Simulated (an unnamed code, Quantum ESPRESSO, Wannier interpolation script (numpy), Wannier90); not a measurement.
# MnAs: Hall response at cheaper and tighter settings, part 2 of 2

Cheaper and tighter settings are run for MnAs. Which results move, and what do they cost?

unnamed code; PBE, plane waves, spinors with spin–orbit coupling; Wannier interpolation.

So far. Step 10 (Sums over the zone): On the meshes from coarse to fine the spin Hall component z:xy at 300 K reads -26, -29 and -23 (hbar/e) S/cm. The value is small, and the last step changes it by about 6.

The database entry behind the starting cell differs from later determinations by our own check (0.1 to 0.3 % short, probably kX units), so it need not match the best structure at ambient conditions.

## 11. Trends

| run | Hall conductivity along the spin axis (S/cm) | spin Hall conductivity ((hbar/e) S/cm) | miss along the path near the Fermi energy, r.m.s. (eV) |
| --- | --- | --- | --- |
| 910 eV, SCF 5×5×3, Wannier 4×4×3 | -544 | 24 | 0.0189 |
| 1040 eV, SCF 7×7×4, Wannier 4×4×3 | -622 | 6 | 0.0130 |
| 1310 eV, SCF 8×8×5, Wannier 5×5×3 | -619 | -23 | 0.0124 |

The runs together. Table of anomalous Hall conductivity by shift of the Fermi energy, zero at the neutral filling:

```
shift of the Fermi energy (eV)  910 eV, SCF 5×5×3, Wannier 4×4×3 (S/cm)  1040 eV, SCF 7×7×4, Wannier 4×4×3 (S/cm)  1310 eV, SCF 8×8×5, Wannier 5×5×3 (S/cm)
                         -1.50                                     -166                                      -143                                      -156
                         -1.40                                     -200                                      -164                                      -156
                         -1.30                                     -222                                      -235                                      -184
                         -1.20                                     -293                                      -284                                      -232
                         -1.10                                     -419                                      -358                                      -313
                         -1.00                                     -672                                      -589                                      -519
                         -0.90                                     -689                                      -652                                      -692
                         -0.80                                     -582                                      -595                                      -608
                         -0.65                                     -251                                      -413                                      -370
                         -0.55                                     -220                                      -284                                      -265
                         -0.45                                     -127                                      -265                                      -245
                         -0.35                                     -158                                      -127                                      -117
                         -0.25                                     -263                                      -272                                      -208
                         -0.15                                     -347                                      -336                                      -334
                         -0.05                                     -469                                      -456                                      -484
                          0.00                                     -544                                      -622                                      -619
                          0.05                                     -697                                      -706                                      -640
                          0.15                                     -715                                      -668                                      -540
                          0.25                                     -505                                      -516                                      -467
                          0.35                                     -352                                      -437                                      -397
                          0.45                                     -473                                      -638                                      -535
                          0.55                                     -268                                      -409                                      -354
                          0.65                                      113                                     -82.3                                     -24.3
                          0.80                                     -518                                      -357                                      -468
                          0.90                                     -925                                     -1064                                      -988
                          1.00                                    -1287                                     -1455                                     -1339
                          1.10                                    -1202                                      -899                                      -499
                          1.20                                    -12.9                                      85.1                                       236
                          1.30                                     -136                                      -140                                      -112
                          1.40                                    -71.9                                     -81.6                                      -104
                          1.50                                     -116                                      -137                                      -209
```

## 12. What came out

```json
{
 "Hall conductivity along the spin axis, 910 eV, SCF 5×5×3, Wannier 4×4×3": "-544 S/cm, in doubt",
 "Hall conductivity along the spin axis, 1040 eV, SCF 7×7×4, Wannier 4×4×3": "-622 S/cm, in doubt",
 "Hall conductivity along the spin axis, 1310 eV, SCF 8×8×5, Wannier 5×5×3": "-619 S/cm, in doubt"
}
```

In words: From the first to the last of the runs compared the Hall conductivity along the spin axis goes from -544 to -619 S/cm; the last two runs differ by about 3, less than the last mesh step of their own sums (474), so at the Fermi energy no effect of these settings is shown. In doubt for 910 eV, SCF 5×5×3, Wannier 4×4×3: the Hall value (not converged in the mesh) and the spin Hall value (not converged in the mesh; on the coarsest mesh the averaging over the point group removed a part that isn't small against it). In doubt for 1040 eV, SCF 7×7×4, Wannier 4×4×3: the Hall value (not converged in the mesh) and the spin Hall value (not converged in the mesh; on the coarsest mesh the averaging over the point group removed a part that isn't small against it). In doubt for 1310 eV, SCF 8×8×5, Wannier 5×5×3: the Hall value (not converged in the mesh) and the spin Hall value (on the coarsest mesh the averaging over the point group removed a part that isn't small against it). The key l_leaves_out is set in some of the runs alone, so the orbital Hall values in their logs rest on different operators. The spin Hall value goes 24? → 6? → -23? (? marks a value in doubt). The net moment goes 6.75 → 6.43 → 6.47 μB, and the miss along the path 19 → 13 → 12 meV. Only the intrinsic part is computed; wherever there are carriers, scattering adds side-jump and skew parts of either sign. The typed magnetic state was kept; it was not shown to be the lowest, and a real sample may order otherwise.

Measured cost of this study's runs, whether or not they are used above (PBE, spin-orbit, MnAs, 4 atoms), all on 4 threads of Arm Neoverse V2, shared host:

| program | run | k-mesh | cutoff | wall time |
| --- | --- | --- | --- | --- |
| unnamed code | SCF and Wannier overlaps, from a saved state | 5×5×3 | 910 eV | 3 min |
| Wannier interpolation script | sums over meshes up to 88×88×66 | 4×4×3 | 910 eV | 2.8 min |
| Wannier interpolation script | sums over meshes up to 88×88×66 | 4×4×3 | 1040 eV | 2.8 min |
| Wannier interpolation script | sums over meshes up to 95×95×57 | 5×5×3 | 1310 eV | 3.2 min |

Each time is that of one step. Some steps read the files of earlier runs, which need not all be listed here.

[Logs and program files are shortened in this print: banners, set-up blocks, solver, clock and traceback lines can be left out without a mark of their own.]

[Logs are printed without paths, hosts, clocks, repeated set-up lines and the standing remarks that a program may print on its own settings, such as how far it seeks lower states.]

[Hosts, paths, dates, database ids (printed as entryN), source tags and the programs' standing remarks are cut or masked in the printed files.]

[Where a cell is said to come from a database of computed structures, the database is the Materials Project.]

[Lattice constants of own cells that a recipe calls measured were typed without a cited source.]

[This study's Quantum ESPRESSO runs used version 7.5.]
